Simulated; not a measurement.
# What other settings do to the phonons of LiBr (Fm-3m), part 2 of 2

Aim: a phonon run on LiBr (Fm-3m) at the usual settings, then tests of other inputs against it.

DFT LDA, scalar-relativistic, plane waves, PAW.

So far, highest frequency on the path or at a solved wavevector (cm⁻¹): step 3 (phonons on a q mesh) 374.

## Step 5: Test: Fermi-Dirac smearing 0.25 eV

The change under test: Fermi-Dirac smearing 0.25 eV. Smearing changes how the states near the Fermi level or the gap screen a displacement. Against the base run the input also has a 2×2×2 q mesh and no typed dielectric and Born tensors.

input.yaml

```yaml
crystal:
  lattice:
    - [0.0, 2.6550790703, 2.6550790703]
    - [2.6550790703, 0.0, 2.6550790703]
    - [2.6550790703, 2.6550790703, 0.0]
  atoms:
    - { symbol: Li, position: [0.0, 0.0, 0.0] }
    - { symbol: Br, position: [0.5, 0.5, 0.5] }
kpoints:
  mp_grid: { grid: [8, 8, 8] }
hamiltonian:
  xc: lda
scf:
  occupations: { method: fermi_dirac, width: 0.25 }
output:
  eigenvalues: true
phonons:
  method: dfpt
  qmesh: [2, 2, 2]
  temperatures: { t_max: 1000, t_step: 50 }
  qpath:
    path:
      - [[0.0, 0.0, 0.0], [0.5, 0.0, 0.5], [0.625, 0.25, 0.625]]
      - [[0.375, 0.375, 0.75], [0.0, 0.0, 0.0], [0.5, 0.5, 0.5], [0.5, 0.25, 0.75], [0.5, 0.0, 0.5]]
    npoints: 10
```

Command:

```bash
dft run input.yaml --threads 4 --pin off --max-ram 7168MiB --backend cpu --events-out ev --progress --plain --runs-dir out
```

Numbers of over 12 decimals in the logs are rounded to 6 here.

What it wrote:

```text
band count auto-derived: 10 (N_el = 10.0; filled up to band 5; 9 by the electrons, moments and atoms)
[...]
Crystal: 2 atoms, lattice volume = 37.434 Å³
Basis set: ecut = 420 eV, 725 PW (Γ), exchange–correlation on 54×54×54 points (8 copies of the dense FFT grid, shifted against one another)
Bands: 10, of which v1, the nominal top of the filled ones, is band 5 counted from 1 (4 counted from 0)
Symmetry: 48 space group operations
k-points: 29 of 512
[...]
SCF iter   1: F=—  HF=-2898.681534 eV  |F-HF|=—  |Δ(HF+E_count)|=         —  Δρ=5.13e-3  dr2=4.25e-3  ethr=1.77e-3  ⟨swp⟩=5.1  Hψ=1875  notcnv=0
[...]
SCF iter   7: F=-2898.676553 eV  HF=-2898.676553 eV  |F-HF|=9.09e-13  |Δ(HF+E_count)|=  1.77e-11  Δρ=1.07e-7  dr2=1.37e-12  ethr=1.00e-12  ⟨swp⟩=5.7  Hψ=1539  notcnv=0
SCF 1 converged in 7 iterations: F = -2898.676553 eV  dr2 = 1.37e-12
[...]
iter 1 solved again at ethr=7.15e-9 eV; its pass at ethr=3.10e-3 eV (dr2=7.15e-7 eV) is discarded
SCF iter   1: F=—  HF=-2898.676554 eV  |F-HF|=—  |Δ(HF+E_count)|=         —  Δρ=1.52e-7  dr2=1.56e-11  ethr=7.15e-9  ⟨swp⟩=4.6  Hψ=3052  notcnv=0
eigensolver tolerance schedule: the retry pair's looser diagonalisation over-reported the residual by 45808.81 of it (diagonalisation noise at 0.12 of the residual, at the tolerance the schedule requests for it); recorded, not acted on — ethr = c·dr2/N_el stays at c = 1.0e-1
[...]
SCF iter   2: F=—  HF=-2898.676553 eV  |F-HF|=—  |Δ(HF+E_count)|=   5.47e-7  Δρ=1.64e-7  dr2=1.14e-11  ethr=1.00e-12  ⟨swp⟩=3.1  Hψ=532  notcnv=0
SCF iter   3: F=-2898.676553 eV  HF=-2898.676553 eV  |F-HF|=3.64e-12  |Δ(HF+E_count)|=  3.64e-12  Δρ=1.01e-7  dr2=3.28e-12  ethr=1.00e-12  ⟨swp⟩=3.9  Hψ=965  notcnv=0
SCF 2 converged in 3 iterations: F = -2898.676553 eV  dr2 = 3.28e-12
Bands: 9, of which v1, the nominal top of the filled ones, is band 5 counted from 1 (4 counted from 0)
k-points: 59 of 512 (irreducible under 8 space group operations, time reversal used)
[...]
SCF iter   2: F=-2898.676551 eV  HF=-2898.676551 eV  |F-HF|=5.87e-11  |Δ(HF+E_count)|=  6.66e-10  Δρ=3.66e-7  dr2=7.47e-11  ethr=1.00e-12  ⟨swp⟩=5.5  Hψ=3119  notcnv=0
SCF 3 converged in 2 iterations: F = -2898.676551 eV  dr2 = 7.47e-11
[...]
WARN: eigensolver did not converge in 2 slots of this pass, the one above among them; of largest residual over every band (k=26): 1 band(s) unlocked (lowest unlocked band 9, counted from 0; max residual 1.70e-4 eV among the unlocked bands, 1.70e-4 eV over every band); of lowest unlocked band (k=9): band 9
[...]
SCF converged after 7 iterations
Free energy (F): -2898.676553 eV
[...]
Internal energy: -2898.676530 eV  (E = F + TS)
E sigma→0 (E₀):  -2898.676541 eV
Entropy (-TS):   -0.000024 eV (-0.012 meV/atom)
Fermi energy:    5.692898 eV
[...]
--- Band table (eV; the first three rows and the last of 29) ---
[...]
ASR residual: 7.294e-5 → 0.000e0 eV/Å²; symmetrization residual: 3.446e-7 eV/Å²
  ASR residual per site (eV/Å²): 6.20e-6 7.29e-5
  Γ frequencies (cm⁻¹): 0.00 0.00 0.00 195.98 195.98 195.98
  Unit cell's response to a homogeneous field, on a k mesh of 8×8×8: 1 representative field direction (Σ response iterations 6)
  ε∞ (high-frequency dielectric tensor):
        3.686860    -0.000000     0.000000
        0.000000     3.686860    -0.000000
       -0.000000    -0.000000     3.686860
  ε⁰ (static dielectric tensor): not given — the deck does not say what the cell's rigid motions are, and on a molecule in a box or a wire the rigid rotations would enter the sum over the modes at Γ. For a crystal or a slab, whose only rigid motions are the translations, set phonons.rigid_motions: translations.
  Born effective charges Z* (e; rows j = field, columns β = displacement):
    site 0:
         1.21228    0.00000    0.00000
        -0.00000    1.21228    0.00000
         0.00000    0.00000    1.21228
    site 1:
        -1.21228   -0.00000   -0.00000
         0.00000   -1.21228   -0.00000
         0.00000   -0.00000   -1.21228
  Z* charge neutrality: 3.916e-6 e pre-enforcement
  k-mesh period / interband length: 30.0 Å / 1.61 Å = 18.71 at k = (0.0000, 0.0000, -0.5000), direct gap 5.720 eV — 14 or more, which is no proof of convergence
  optical modes at Γ without the LO–TO term, one row a degenerate level:
      ω (cm⁻¹)  modes    IR ((D/Å)²/amu)
        195.98      3            15.9295
  optical modes at Γ + LO–TO along q̂ = [1.0000, 0.0000, 0.0000]:
      ω (cm⁻¹)  modes    IR ((D/Å)²/amu)
        195.98      2            10.6197
        347.08      1             5.3098
  optical modes at Γ + LO–TO along q̂ = [0.0000, 1.0000, 0.0000]:
      ω (cm⁻¹)  modes    IR ((D/Å)²/amu)
        195.98      2            10.6197
        347.08      1             5.3098
  optical modes at Γ + LO–TO along q̂ = [0.0000, 0.0000, 1.0000]:
      ω (cm⁻¹)  modes    IR ((D/Å)²/amu)
        195.98      2            10.6197
        347.08      1             5.3098
--- Phonons (arbitrary-q DFPT): 3 irreducible q on the 2×2×2 mesh ---
[...]
interpolated dispersion: 63 rows × 6 modes
[...]
```

It took 13 s on 4 threads of AMD EPYC 7R43, shared host; peak memory 0.48 GiB.

This step gave:

```yaml
sum_rule_residual_before_enforcement: 7.29e-5 eV/Å²
miss_of_the_charge_sum_rule: 3.92e-6 e
mean_frequency: 167.3 cm⁻¹
debye_temperature_second_moment: 351 K
logarithmic_mean_frequency: 143.7 cm⁻¹
mean_high_frequency_dielectric_constant: 3.687
top_of_the_zone_centre_spectrum_with_the_field: 347.1 cm⁻¹
lowest_mode_on_the_q_mesh_acoustic_modes_at_gamma_apart: 76.63 cm⁻¹
zero_point_energy_per_atom: 31.1 meV
heat_capacity_at_300_k: 23.36 J/(mol atoms K)
vibrational_entropy_at_300_k: 35.05 J/(mol atoms K)
edges_of_the_widest_gap_between_branches_on_path_and_mesh: 130.8, 188.5 cm⁻¹
```

Frequencies (cm⁻¹) solved at each irreducible wavevector; negative means imaginary. Frequencies by wavevector, by row:

| q in reciprocal lattice units | star | mode 1 | mode 2 | mode 3 | mode 4 | mode 5 | mode 6 |
| --- | --- | --- | --- | --- | --- | --- | --- |
| 0 0 0 | 1 | 0 | 0 | 0 | 196 | 196 | 196 |
| 0 0 -0.5 | 4 | 76.6 | 76.6 | 130.8 | 214.5 | 214.5 | 373.8 |
| 0 -0.5 -0.5 | 3 | 78.1 | 78.1 | 114.8 | 205 | 205 | 221.4 |

Without the LO-TO term. Patterns of degenerate modes are one choice out of their space. Modes at Γ, with each element's share of the kinetic energy:

| mode | frequency (cm⁻¹) | symmetry | Li % | Br % |
| --- | --- | --- | --- | --- |
| 1 | 0.0 | acoustic | 8 | 92 |
| 2 | 0.0 | acoustic | 8 | 92 |
| 3 | 0.0 | acoustic | 8 | 92 |
| 4 | 196.0 | T1u | 92 | 8 |
| 5 | 196.0 | T1u | 92 | 8 |
| 6 | 196.0 | T1u | 92 | 8 |

With Fermi-Dirac smearing 0.25 eV the modes at Γ move by less than 0.1 cm⁻¹. The gap is many times the width, so the smearing changes the occupations by next to nothing.

## Step 6: Test: Gaussian smearing 0.3 eV

The change under test: Gaussian smearing 0.3 eV. Smearing changes how the states near the Fermi level or the gap screen a displacement. Against the base run the input also has a 2×2×2 q mesh and no typed dielectric and Born tensors.

Edit input.yaml of step 5 so:

```diff
@@ -13,3 +13,3 @@
 scf:
-  occupations: { method: fermi_dirac, width: 0.25 }
+  occupations: { method: gaussian, width: 0.3 }
 output:
```

What it wrote:

```text
[...]
Crystal: 2 atoms, lattice volume = 37.434 Å³
Basis set: ecut = 420 eV, 725 PW (Γ), exchange–correlation on 54×54×54 points (8 copies of the dense FFT grid, shifted against one another)
Bands: 9, of which v1, the nominal top of the filled ones, is band 5 counted from 1 (4 counted from 0)
Symmetry: 48 space group operations
k-points: 29 of 512
[...]
SCF iter   1: F=—  HF=-2898.681524 eV  |F-HF|=—  |Δ(HF+E_count)|=         —  Δρ=5.13e-3  dr2=4.25e-3  ethr=1.77e-3  ⟨swp⟩=4.3  Hψ=1679  notcnv=0
[...]
SCF iter   7: F=-2898.676551 eV  HF=-2898.676551 eV  |F-HF|=9.09e-13  |Δ(HF+E_count)|=  4.37e-11  Δρ=8.60e-8  dr2=9.94e-13  ethr=1.00e-12  ⟨swp⟩=5.8  Hψ=1539  notcnv=0
SCF 1 converged in 7 iterations: F = -2898.676551 eV  dr2 = 9.94e-13
[...]
SCF iter   3: F=-2898.676551 eV  HF=-2898.676551 eV  |F-HF|=9.09e-13  |Δ(HF+E_count)|=  4.55e-12  Δρ=9.22e-8  dr2=3.21e-12  ethr=1.00e-12  ⟨swp⟩=3.6  Hψ=798  notcnv=0
SCF 2 converged in 3 iterations: F = -2898.676551 eV  dr2 = 3.21e-12
k-points: 59 of 512 (irreducible under 8 space group operations, time reversal used)
[...]
SCF iter   2: F=-2898.676551 eV  HF=-2898.676551 eV  |F-HF|=6.05e-11  |Δ(HF+E_count)|=  1.00e-11  Δρ=3.64e-7  dr2=7.89e-11  ethr=1.00e-12  ⟨swp⟩=8.2  Hψ=2842  notcnv=0
SCF 3 converged in 2 iterations: F = -2898.676551 eV  dr2 = 7.89e-11
[...]
SCF converged after 7 iterations
Free energy (F): -2898.676551 eV
[...]
Internal energy: -2898.676551 eV  (E = F + TS)
E sigma→0 (E₀):  -2898.676551 eV
Fermi energy:    5.370107 eV
[...]
--- Band table (eV; the first three rows and the last of 29) ---
[...]
ASR residual: 4.295e-5 → 0.000e0 eV/Å²; symmetrization residual: 6.953e-8 eV/Å²
  ASR residual per site (eV/Å²): 9.89e-6 4.29e-5
  Γ frequencies (cm⁻¹): 0.00 0.00 0.00 195.98 195.98 195.98
[...]
ε∞ (high-frequency dielectric tensor):
        3.686860     0.000000     0.000000
        0.000000     3.686860    -0.000000
       -0.000000    -0.000000     3.686860
[...]
Born effective charges Z* (e; rows j = field, columns β = displacement):
    site 0:
         1.21228    0.00000    0.00000
        -0.00000    1.21228    0.00000
         0.00000    0.00000    1.21228
    site 1:
        -1.21228   -0.00000   -0.00000
         0.00000   -1.21228   -0.00000
         0.00000   -0.00000   -1.21228
  Z* charge neutrality: 3.811e-6 e pre-enforcement
[...]
optical modes at Γ without the LO–TO term, one row a degenerate level:
      ω (cm⁻¹)  modes    IR ((D/Å)²/amu)
        195.98      3            15.9295
  optical modes at Γ + LO–TO along q̂ = [1.0000, 0.0000, 0.0000]:
      ω (cm⁻¹)  modes    IR ((D/Å)²/amu)
        195.98      2            10.6197
        347.08      1             5.3098
  optical modes at Γ + LO–TO along q̂ = [0.0000, 1.0000, 0.0000]:
      ω (cm⁻¹)  modes    IR ((D/Å)²/amu)
        195.98      2            10.6197
        347.08      1             5.3098
  optical modes at Γ + LO–TO along q̂ = [0.0000, 0.0000, 1.0000]:
      ω (cm⁻¹)  modes    IR ((D/Å)²/amu)
        195.98      2            10.6197
        347.08      1             5.3098
--- Phonons (arbitrary-q DFPT): 3 irreducible q on the 2×2×2 mesh ---
[...]
interpolated dispersion: 63 rows × 6 modes
[...]
```

It took 13 s on 4 threads; peak memory 0.46 GiB; 39 s of CPU time.

This step gave:

- sum-rule residual before enforcement: 4.29e-5 eV/Å²
- miss of the charge sum rule: 3.81e-6 e

Frequencies (cm⁻¹) solved at each irreducible wavevector; negative means imaginary. Frequencies by wavevector, by row:

| q in reciprocal lattice units | star | mode 1 | mode 2 | mode 3 | mode 4 | mode 5 | mode 6 |
| --- | --- | --- | --- | --- | --- | --- | --- |
| 0 0 0 | 1 | 0 | 0 | 0 | 196 | 196 | 196 |
| 0 0 -0.5 | 4 | 76.6 | 76.6 | 130.8 | 214.5 | 214.5 | 373.8 |
| 0 -0.5 -0.5 | 3 | 78.1 | 78.1 | 114.8 | 205 | 205 | 221.4 |

Without the LO-TO term. Patterns of degenerate modes are one choice out of their space. The modes at Γ (shares of kinetic energy by element, %):

| mode | frequency (cm⁻¹) | symmetry | Li % | Br % |
| --- | --- | --- | --- | --- |
| 1 | 0.0 | acoustic | 8 | 92 |
| 2 | 0.0 | acoustic | 8 | 92 |
| 3 | 0.0 | acoustic | 8 | 92 |
| 4 | 196.0 | T1u | 92 | 8 |
| 5 | 196.0 | T1u | 92 | 8 |
| 6 | 196.0 | T1u | 92 | 8 |

With Gaussian smearing 0.3 eV the modes at Γ move by less than 0.1 cm⁻¹. The gap is many times the width, so the smearing changes the occupations by next to nothing.

## Step 7: Test: shifted k mesh

The change under test: shifted k mesh. A shifted mesh samples other points and can lower the symmetry. Against the base run the input also has a 2×2×2 q mesh and its own field response in place of the typed tensors.

Edit input.yaml of step 6 so:

```diff
@@ -9,3 +9,3 @@
 kpoints:
-  mp_grid: { grid: [8, 8, 8] }
+  mp_grid: { grid: [8, 8, 8], shift: [0.5, 0.5, 0.5] }
 hamiltonian:
@@ -13,3 +13,3 @@
 scf:
-  occupations: { method: gaussian, width: 0.3 }
+  occupations: { method: fixed }
 output:
@@ -18,2 +18,4 @@
   method: dfpt
+  dielectric: true
+  rigid_motions: translations
   qmesh: [2, 2, 2]
```

What it wrote:

```text
Warning: crystal.symmetry: narrowed to the stabiliser of the k-point mesh — unitary ops 48 → 12; excluded 36 operations that carry a point of the 8×8×8 mesh (shift [0.5, 0.5, 0.5]) off the mesh (the run samples exactly the mesh kpoints.mp_grid names, as under crystal.symmetry.detect: false, and its converged state has the mesh's symmetry, not the crystal's; ε∞, the Born charges and the force constants of a linear response (`dielectric:` by the response, `phonons.method: dfpt`) are averaged over those of the crystal's operations that the state keeps within a tolerance, where `mesh_tensors`, `unaveraged_element` or `gamma_mean_max_change_ev_ang2` stands beside them; [rest of the remark cut]
[...]
Crystal: 2 atoms, lattice volume = 37.434 Å³
Basis set: ecut = 420 eV, 725 PW (Γ), exchange–correlation on 54×54×54 points (8 copies of the dense FFT grid, shifted against one another)
Bands: 9, of which v1, the nominal top of the filled ones, is band 5 counted from 1 (4 counted from 0)
Symmetry: 12 space group operations
k-points: 144 of 512 (irreducible under 2 space group operations, time reversal used)
[...]
SCF iter   1: F=—  HF=-2898.681571 eV  |F-HF|=—  |Δ(HF+E_count)|=         —  Δρ=5.13e-3  dr2=4.26e-3  ethr=1.77e-3  ⟨swp⟩=5.0  Hψ=7780  notcnv=0  defer=257
[...]
SCF iter   7: F=-2898.676587 eV  HF=-2898.676587 eV  |F-HF|=1.82e-12  |Δ(HF+E_count)|=  9.09e-12  Δρ=2.45e-8  dr2=1.44e-13  ethr=1.00e-12  ⟨swp⟩=8.2  Hψ=7513  notcnv=0
SCF 1 converged in 7 iterations: F = -2898.676587 eV  dr2 = 1.44e-13
[...]
Bands: 6, of which v1, the nominal top of the filled ones, is band 5 counted from 1 (4 counted from 0)
k-points: 60 of 512
[...]
Eigensolver: Dense (60 Hₖ)
SCF iter   1: F=—  HF=-2898.676679 eV  |F-HF|=—  |Δ(HF+E_count)|=         —  Δρ=7.24e-5  dr2=3.58e-7  ethr=1.00e-1
[...]
SCF iter   2: F=-2898.676679 eV  HF=-2898.676679 eV  |F-HF|=1.14e-7  |Δ(HF+E_count)|=   3.33e-7  Δρ=3.64e-5  dr2=8.98e-8  ethr=3.58e-9
SCF 1 converged in 2 iterations: F = -2898.676679 eV  dr2 = 8.98e-8
[...]
SCF converged after 7 iterations
Free energy (F): -2898.676587 eV
[...]
Internal energy: -2898.676587 eV  (E = F + TS)
E sigma→0 (E₀):  -2898.676587 eV
Fermi energy:    2.768009 eV
[...]
--- Band table (eV; the first three rows and the last of 144) ---
[...]
ASR residual: 3.586e-5 → 0.000e0 eV/Å²; symmetrization residual: 8.268e-8 eV/Å²
  The mean over the crystal's operations that its state keeps, some of which do not keep the k mesh, moved the zone centre's force constants by up to 3.853e-5 eV/Å²
  ASR residual per site (eV/Å²): 4.35e-6 3.59e-5
  Γ frequencies (cm⁻¹): 0.00 0.00 0.00 195.99 195.99 195.99
  ε∞ (high-frequency dielectric tensor):
        3.689475    -0.000000     0.000000
       -0.000000     3.689475     0.000000
        0.000000     0.000000     3.689475
  ε⁰ (static dielectric tensor: ions relaxed, cell fixed):
       11.562303     0.000000    -0.000000
        0.000000    11.562303     0.000000
       -0.000000     0.000000    11.562303
  ε⁰ − ε∞ (ionic part):
        7.872828     0.000000    -0.000000
        0.000000     7.872828     0.000000
       -0.000000     0.000000     7.872828
[...]
Born effective charges Z* (e; rows j = field, columns β = displacement):
    site 0:
         1.21206    0.00000   -0.00000
         0.00000    1.21206    0.00000
         0.00000    0.00000    1.21206
    site 1:
        -1.21206    0.00000    0.00000
         0.00000   -1.21206   -0.00000
        -0.00000   -0.00000   -1.21206
  Z* charge neutrality: 5.386e-4 e pre-enforcement
  The run's tensors are means over 48 operations of the crystal, some of which do not keep the k mesh of the solve. As solved, Z* differ by up to 2.804e-4 e, and ε∞ is:
        3.689475    -0.000397    -0.000397
       -0.000397     3.689475    -0.000397
       -0.000397    -0.000397     3.689475
  solved inside a basis spanned on kpoints, on 8×8×8 k-points, its susceptibility summed on 12×12×12: ε∞ is read to err by 8.6e-3, Z* by 7.8e-3 e (field_mesh: kpoints solves on kpoints); Z* is corrected for what the basis lacks
  optical modes at Γ without the LO–TO term, one row a degenerate level:
      ω (cm⁻¹)  modes    IR ((D/Å)²/amu)
        195.99      3            15.9236
  optical modes at Γ + LO–TO along q̂ = [1.0000, 0.0000, 0.0000]:
      ω (cm⁻¹)  modes    IR ((D/Å)²/amu)
        195.99      2            10.6157
        346.96      1             5.3079
  optical modes at Γ + LO–TO along q̂ = [0.0000, 1.0000, 0.0000]:
      ω (cm⁻¹)  modes    IR ((D/Å)²/amu)
        195.99      2            10.6157
        346.96      1             5.3079
  optical modes at Γ + LO–TO along q̂ = [0.0000, 0.0000, 1.0000]:
      ω (cm⁻¹)  modes    IR ((D/Å)²/amu)
        195.99      2            10.6157
        346.96      1             5.3079
--- Phonons (arbitrary-q DFPT): 4 irreducible q on the 2×2×2 mesh ---
[...]
interpolated dispersion: 63 rows × 6 modes
[...]
```

Wall time 34 s (4 threads); peak memory 0.56 GiB.

Numbers from this step:

| Quantity | Value |
| --- | --- |
| gap on the k-mesh | 5.324 eV |
| sum-rule residual before enforcement | 3.59e-5 eV/Å² |
| miss of the charge sum rule | 5.39e-4 e |
| estimated error of the dielectric tensor | 0.008571 |
| estimated error of the Born charges | 0.007771 e |
| mean high-frequency dielectric constant | 3.690 |
| top of the zone-centre spectrum with the field | 347.0 cm⁻¹ |
| lowest mode on the q mesh (acoustic modes at Γ apart) | 76.64 cm⁻¹ |
| zero-point energy per atom | 31.11 meV |

Frequencies (cm⁻¹) solved at each irreducible wavevector; negative means imaginary. Frequencies by wavevector, by row:

| q in reciprocal lattice units | star | mode 1 | mode 2 | mode 3 | mode 4 | mode 5 | mode 6 |
| --- | --- | --- | --- | --- | --- | --- | --- |
| 0 0 0 | 1 | 0 | 0 | 0 | 196 | 196 | 196 |
| 0 0 -0.5 | 3 | 76.6 | 76.6 | 130.8 | 214.5 | 214.5 | 373.8 |
| 0 -0.5 -0.5 | 3 | 78.1 | 78.1 | 114.8 | 205.1 | 205.1 | 221.4 |
| -0.5 -0.5 -0.5 | 1 | 76.6 | 76.6 | 130.8 | 214.5 | 214.5 | 373.8 |

Without the LO-TO term. Patterns of degenerate modes are one choice out of their space. The modes at Γ (shares of kinetic energy by element, %):

| mode | frequency (cm⁻¹) | symmetry | Li % | Br % |
| --- | --- | --- | --- | --- |
| 1 | 0.0 | acoustic | 8 | 92 |
| 2 | 0.0 | acoustic | 8 | 92 |
| 3 | 0.0 | acoustic | 8 | 92 |
| 4 | 196.0 | T1u | 92 | 8 |
| 5 | 196.0 | T1u | 92 | 8 |
| 6 | 196.0 | T1u | 92 | 8 |

With shifted k mesh the modes at Γ move by less than 0.1 cm⁻¹.

## Step 8: Outcome

```yaml
highest_optical_mode_at_the_zone_centre_no_lo_to_term_base: 196 cm⁻¹
lowest_optical_zone_centre_mode_base: 196 cm⁻¹
highest_optical_mode_at_the_zone_centre_no_lo_to_term_fermi_dirac_smearing_0p25_ev: 196 cm⁻¹
lowest_optical_zone_centre_mode_fermi_dirac_smearing_0p25_ev: 196 cm⁻¹
highest_optical_mode_at_the_zone_centre_no_lo_to_term_gaussian_smearing_0p3_ev: 196 cm⁻¹
lowest_optical_zone_centre_mode_gaussian_smearing_0p3_ev: 196 cm⁻¹
highest_optical_mode_at_the_zone_centre_no_lo_to_term_shifted_k_mesh: 196 cm⁻¹
lowest_optical_zone_centre_mode_shifted_k_mesh: 196 cm⁻¹
```

In words: With Raman by displacements the run was refused at the start: Raman tensors asked of finite displacements. With Fermi-Dirac smearing 0.25 eV the modes at Γ move by less than 0.1 cm⁻¹. The gap is many times the width, so the smearing changes the occupations by next to nothing. With Gaussian smearing 0.3 eV the modes at Γ move by less than 0.1 cm⁻¹. The gap is many times the width, so the smearing changes the occupations by next to nothing. With shifted k mesh the modes at Γ move by less than 0.1 cm⁻¹. These are harmonic frequencies at zero temperature: anharmonic shifts, linewidths and thermal expansion are left out.

[Logs are printed without paths, hosts, clocks, repeated set-up lines and the standing remarks that a program may print on its own settings, such as how far it seeks lower states.]

[Hosts, paths, dates, database ids (printed as entryN), source tags and the programs' standing remarks are cut or masked in the printed files.]
